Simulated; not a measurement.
# V_Zn (−1) in a 72-atom cell of ZnO (P6_3mc), part 2 of 2

How does the lattice of ZnO (P6_3mc) respond to V_Zn at charge −1, and which states lie at the filling edge? The model is a cell of 72 host atoms with 1 Zn taken out.

Plane-wave PAW DFT, r2SCAN; relaxation and single points of a defect supercell at fixed charge in a uniform background.

So far: Set-up; Relaxing the atoms, r2SCAN.

## 3. Single point on the relaxed structure

Level of this step: plane-wave PAW DFT, r2SCAN; single point of a charged defect supercell on the structure relaxed with r2SCAN; PAW set soft_1.

The relaxed structure is kept and the sampling changed to a 2×2×2 shifted mesh. This run also reports how far each state near the gap is spread, and the spin density at the nuclei.

The sampling is now a 2×2×2 shifted mesh.

qm1_M1.point/input.yaml

```yaml
crystal:
  checkpoint: "../qm1_M1.relax.run"
  host: checkpoint
total_charge: -1
basis:
  ecutwfc: 500
  xc_grid: 2
hamiltonian:
  xc: r2scan
  pseudopotentials: { kind: paw, paw: { folder: soft_1 } }
kpoints:
  mp_grid: { grid: [2, 2, 2], shift: [0.5, 0.5, 0.5] }
magnetization:
  spin_polarized: true
  initial_magnetization: 1
  spin_locking: { lock_magnetization: hard }
scf:
  occupations: { method: fermi_dirac, width: 0.01 }
  max_iter: 100
output:
  forces: true
  eigenvalues: true
  charged_corrections:
    epsilon: [5.3, 5.3, 5.34]
    static_epsilon: [10.07, 10.07, 10.93]
    defect_position: [0.444444, 0.555556, 0.500209]
  eigenstates: { localisation: true }
  populations: true
  efg: {}
checkpoint:
  read: "../qm1_M1.relax.run"
  write: "../qm1_M1.point.run"
  compress: false
  write_wavefunctions: false
  write_every: 100000
```

Command:

```sh
$ dft run input.yaml --threads 8 --pin off --max-ram 15073MiB --backend cpu --events-out ev --progress --plain --runs-dir out
```

Numbers of over 12 decimals in the logs are rounded to 6 here.

What it wrote:

```text
[...]
crystal.checkpoint: the structure is that of <dir>, a `relax` run, at its step 7: its result, under r2scan at a charge of -1 e; 71 atoms read, 0 with a starting moment; crystal.structure_sha256 for this input is
[...]
Crystal: 71 atoms, lattice volume = 812.558 Å³
Basis set: ecut = 500 eV, 20719 PW (Γ), exchange–correlation on 144×144×150 points (8 copies of the dense FFT grid, shifted against one another)
Bands: 390, of which v1, the nominal top of the filled ones, is band 319 counted from 1 (318 counted from 0)
Symmetry: 1 space group operations
[...]
k-points: 4 of 8 (time reversal used)
[...]
Stability of the state it starts from, as read at its close in the collinear treatment: not read, because the mixer in use, unlike msr1, does not test its closes by its own steps (another_mixer); its run was given moments
Starting moments: Σ|m| = 1 μB on 71 of 71 sites; this step starts from the density that it was given
[...]
SCF iter   1: F=—  HF=-136877.848951 eV  |F-HF|=—  |Δ(HF+E_count)|=         —  Δρ=3.75e-3 (↑6.26e-4 ↓3.75e-3)  dr2=1.51e-1  dr2_τ=2.06e-3  dr2_m=2.73e-2  M=1.000 μB ∫|m|=1.226 μB  β_m=1.20  ethr=2.35e-5  ⟨swp⟩=4.0  Hψ=20719  notcnv=0
[...]
spin=Collinear: Kerker preconditioning applied to the charge; magnetization (m = ρ↑ − ρ↓) channel mixes plain (no charge-response kernel on spin).
SCF iter   2: F=—  HF=-136877.844879 eV  |F-HF|=—  |Δ(HF+E_count)|=   4.07e-3  Δρ=1.56e-3 (↑1.24e-3 ↓1.56e-3)  dr2=1.06e-1  dr2_τ=2.29e-4  dr2_m=5.67e-4  M=1.000 μB ∫|m|=1.222 μB  β_m=1.20  ethr=2.35e-5  ⟨swp⟩=2.0  Hψ=5984  notcnv=0  κ⁻¹=1.0e0(r=1)
[...]
SCF iter  17: F=-136877.843823 eV  HF=-136877.843823 eV  |F-HF|=1.28e-9  |Δ(HF+E_count)|=   1.66e-8  Δρ=6.63e-7 (↑5.09e-7 ↓6.63e-7)  dr2=1.04e-8  dr2_τ=1.02e-10  dr2_m=4.42e-10  M=1.000 μB ∫|m|=1.223 μB  ethr=5.53e-12  ⟨swp⟩=3.0  Hψ=7994  notcnv=0
SCF 1 converged in 17 iterations: F = -136877.843823 eV  dr2 = 1.04e-8
[...]
this state was not tested for a lower state beside it, because the mixer in use, unlike msr1, does not test its closes by its own steps (another_mixer; see scf.mixing.algorithm and scf.lower_state_search)
SCF converged after 17 iterations
Magnetization: 1.0000 μB (319.0000 up, 318.0000 down)
Absolute magnetization: 1.2285 μB (∫|ρ↑−ρ↓|, with the PAW one-centre terms)
[...]
Per-site moments (μB) at R_I (Å): [(0.00174658, 0.800198), (0.00136917, 0.795259), (0.010863, 0.797579), [... 68 left out ...]
Free energy (F): -136877.843823 eV
[...]
Internal energy: -136877.839952 eV  (E = F + TS)
E sigma→0 (E₀):  -136877.841888 eV
Entropy (-TS):   -0.003871 eV (-0.055 meV/atom)
Fermi energy:    7.341727 (↑ 8.356829, ↓ 7.341725) eV
[...]
--- Forces (eV/Å), atoms counted from 1 ---
  atom   1  Zn     0.05397059     0.00963479     0.01265527
  atom   2  Zn     0.01217758    -0.00496417    -0.00589728
  [... 6 atoms left out ...]
  atom   9  Zn     0.04699935    -0.02219444    -0.02726362
  [... 1 atom left out ...]
  atom  11  O      0.02041560    -0.04214392     0.01587534
  [... 1 atom left out ...]
  atom  13  Zn    -0.01760838     0.01536111     0.01604642
  [... 19 atoms left out ...]
  atom  33  Zn     0.03554417    -0.02290222     0.11137619
  [... 1 atom left out ...]
  atom  35  O      0.02302982    -0.00645508    -0.01635854
  [... 1 atom left out ...]
  atom  37  Zn     0.00913226    -0.00696890    -0.01101297
  [... 1 atom left out ...]
  atom  39  O     -0.02685335     0.00537737     0.02505738
  atom  40  Zn     0.02300404    -0.02352925    -0.02663484
  [... 1 atom left out ...]
  atom  42  O      0.06117902    -0.00531846     0.01053908
  [... 1 atom left out ...]
  atom  44  Zn    -0.03610936     0.01998640     0.01735673
  [... 27 atoms left out ...]
  max |Σ_I F_I| component: 4.16e-3 eV/Å
--- PAW observables at the nuclei: V_zz in 10²¹ V/m², potentials from the cell's mean, atoms counted from 1 ---
  [... 16 lines on atoms farther from the defect left out ...]
  atom   9  Zn V_zz =    -3.755747   η = 0.3088   by run symmetry: allowed
            electrostatic potential = -3946.172007 V   contact ρ = 169867.421631 e/Å³   contact ρ_s (e/Å³): all electrons -0.244012, valence -0.223878
  [... 2 lines on atoms farther from the defect left out ...]
  atom  11  O  V_zz =    -2.706127   η = 0.1510   by run symmetry: allowed
[...]
atom  13  Zn V_zz =    -4.602203   η = 0.5595   by run symmetry: allowed
[...]
atom  33  Zn V_zz =    -3.530484   η = 0.3213   by run symmetry: allowed
[...]
atom  35  O  V_zz =    -2.388595   η = 0.0796   by run symmetry: allowed
[...]
atom  37  Zn V_zz =    -4.533331   η = 0.5231   by run symmetry: allowed
[...]
atom  39  O  V_zz =    -6.536117   η = 0.0592   by run symmetry: allowed
[...]
atom  40  Zn V_zz =    -3.756366   η = 0.2946   by run symmetry: allowed
[...]
atom  42  O  V_zz =    -2.668135   η = 0.1445   by run symmetry: allowed
[...]
atom  44  Zn V_zz =    -4.602741   η = 0.5559   by run symmetry: allowed
[...]
F Makov-Payne    = n/a  (the rows are of the electrons' constant alone; dft place-levels tells what screens the charge)
[...]
--- Band table (eV; the first three rows and the last of 8) ---
[...]
[... further k-points left out ...]
--- Löwdin populations: 71 sites ---
  site symbol       q [e]    m [muB]
     0     Zn     10.5116     0.0007
     1     Zn     10.5096     0.0006
  [... 6 atoms left out ...]
     8     Zn     10.4995     0.0070
  [... 1 atom left out ...]
    10      O      7.2337     0.1594
  [... 1 atom left out ...]
    12     Zn     10.5031     0.0034
  [... 19 atoms left out ...]
    32     Zn     10.4974     0.0077
  [... 1 atom left out ...]
    34      O      7.2272     0.1739
  [... 1 atom left out ...]
    36     Zn     10.5027     0.0030
  [... 1 atom left out ...]
    38      O      7.2930     0.0388
    39     Zn     10.4994     0.0070
  [... 1 atom left out ...]
    41      O      7.2329     0.1616
  [... 1 atom left out ...]
    43     Zn     10.5030     0.0034
  [... 27 atoms left out ...]
  spilling = 0.009336 (of n_electrons = 637.000000)
```

Elapsed: 4.3 min, on 8 threads of Arm Neoverse V2, shared host; peak memory 13 GiB; 31 min of CPU time.

Under r2SCAN at a 2×2×2 shifted mesh the largest force component on this structure is 0.11 eV/Å, so it isn't at rest in these settings.

From eigenstates.tsv, first k-point; energies on the run's zero. The participation number counts the atoms that a state is spread over, of 71; bands count from 0.

```tsv
spin	band	energy (eV)	occupation	participation	largest share on	share
down	312	6.869	1.00	48.8	O42	0.07
down	313	6.920	1.00	34.5	O42	0.09
down	314	6.943	1.00	47.3	O39	0.06
down	315	7.028	1.00	36.4	O11	0.07
down	316	7.090	1.00	23.5	O11	0.15
down	317	7.243	1.00	8.7	O39	0.31
down	318	7.361	0.13	10.1	O35	0.26
down	319	10.091	0.00	69.3	O7	0.02
down	320	10.939	0.00	58.3	O62	0.03
down	321	11.043	0.00	57.7	Zn34	0.03
down	322	11.282	0.00	66.9	O24	0.02
up	313	6.853	1.00	54.5	O42	0.05
up	314	6.889	1.00	41.5	O39	0.09
up	315	6.927	1.00	43.4	O35	0.08
up	316	6.947	1.00	30.3	O39	0.12
up	317	7.133	1.00	41.7	O35	0.07
up	318	7.157	1.00	7.4	O39	0.34
up	319	10.068	0.00	69.4	O20	0.02
up	320	10.919	0.00	58.3	O62	0.03
up	321	11.022	0.00	57.7	Zn34	0.03
up	322	11.265	0.00	66.9	O4	0.02
up	323	11.862	0.00	56.1	O27	0.03
```

Löwdin populations of the atoms near the centre, and their excess over far atoms of the same element, which can also hold differences between inequivalent host sites (the log counts sites from 0):

```tsv
atom	distance from the centre (Å)	electrons	excess
O11	2.03	7.234	-0.091
O39	2.03	7.293	-0.032
O42	2.04	7.233	-0.092
O35	2.04	7.227	-0.098
Zn13	3.06	10.503	-0.006
Zn44	3.07	10.503	-0.006
Zn37	3.08	10.503	-0.007
Zn9	3.09	10.500	-0.010
```

The largest moments in the atoms' spheres: O35 0.15, O42 0.14, O11 0.13, O50 0.05, O27 0.05, O58 0.05 μB.

Isotropic hyperfine couplings from the contact spin densities (Fermi contact term with core polarisation, no dipolar part), the largest:

```tsv
atom	isotope	distance from the centre (Å)	contact spin density (e/Å³)	A (MHz)
O35	17O	2.04	0.176	-15.8
O42	17O	2.04	0.167	-15.0
O11	17O	2.03	0.165	-14.8
Zn69	67Zn	3.14	-0.356	-14.8
Zn6	67Zn	3.13	-0.354	-14.7
Zn30	67Zn	3.14	-0.348	-14.4
Zn61	67Zn	3.15	-0.345	-14.3
Zn45	67Zn	3.14	-0.331	-13.7
Zn14	67Zn	3.13	-0.327	-13.6
Zn33	67Zn	3.10	-0.262	-10.9
```

From the caveats of place-levels on the r2SCAN run of this state at a 2×2×2 shifted mesh, each cut to its opening words:

- charge −1 (1 μB): it parts from the run at its places by a charge that spreads by about 2.8 Å along one vector (1.4 Å or more is wide), by its potential at epsilon [5.3, 5.3, [...]
- charge −1 (1 μB): flagged: stability check not made

## 4. Outcome

```
charge                                                                 : −1
total moment                                                           : 1.00 μB, locked in the input
energy gained in the first finished relaxation of this state as set up : 1.68 eV, from the randomly displaced start
largest displacement from the ideal sites                              : 0.12 Å
atoms nearest to the centre                                            : O 2.03, O 2.03, O 2.04, O 2.04, Zn 3.06, Zn 3.07, Zn 3.08, Zn 3.09, Zn 3.10, Zn 3.10, Zn 3.13, Zn 3.13 Å
correction by place-levels, image charge and alignment (r2SCAN)        : 0.54 eV
states at the filling edge                                             : filled in part
largest moment in an atom's sphere                                     : 0.15 μB on O35; 2 others come within a tenth of that
```

At charge −1 the cell relaxes by 1.68 eV from its start (a figure that depends in part on that start) in its first finished relaxation; after the last one (r2SCAN) atoms stand up to 0.12 Å from the ideal sites. place-levels (r2SCAN) holds charge −1 at 1 μB, and puts (0/−1) at 0.16 eV and (−1/−2) at 0.65 eV above the valence top, with a gap of 1.30 eV. The energy fell by 1.683 eV from the randomly displaced start; against the sites as typed, Zn34 ends farthest off, by 0.12 Å, once the mean shift is taken out. Against a neutral run at the same places, place-levels reads the difference in charge as wide (2.84 Å where it is widest against the cell, wide from 1.43 Å); the carrier so read can be that of either run. Under r2SCAN at a 2×2×2 shifted mesh, some levels at the filling edge are filled in part, under a smearing of 0.01 eV. Keep in mind: r2SCAN makes the gap too small and tends to spread out bound carriers; force components of up to 0.11 eV/Å remain in a run at the final settings.

[Logs are printed without paths, hosts, clocks, repeated set-up lines and the standing remarks that a program may print on its own settings, such as how far it seeks lower states.]

[Hosts, paths, dates, database ids (printed as entryN), source tags and the programs' standing remarks are cut or masked in the printed files.]

[A defect's name tells the site on which it was built; relaxed atoms can leave that site.]

[For some hosts the program warned that the k-mesh of the response run may be too coarse for force constants and the static dielectric constant; such warnings are not shown here.]
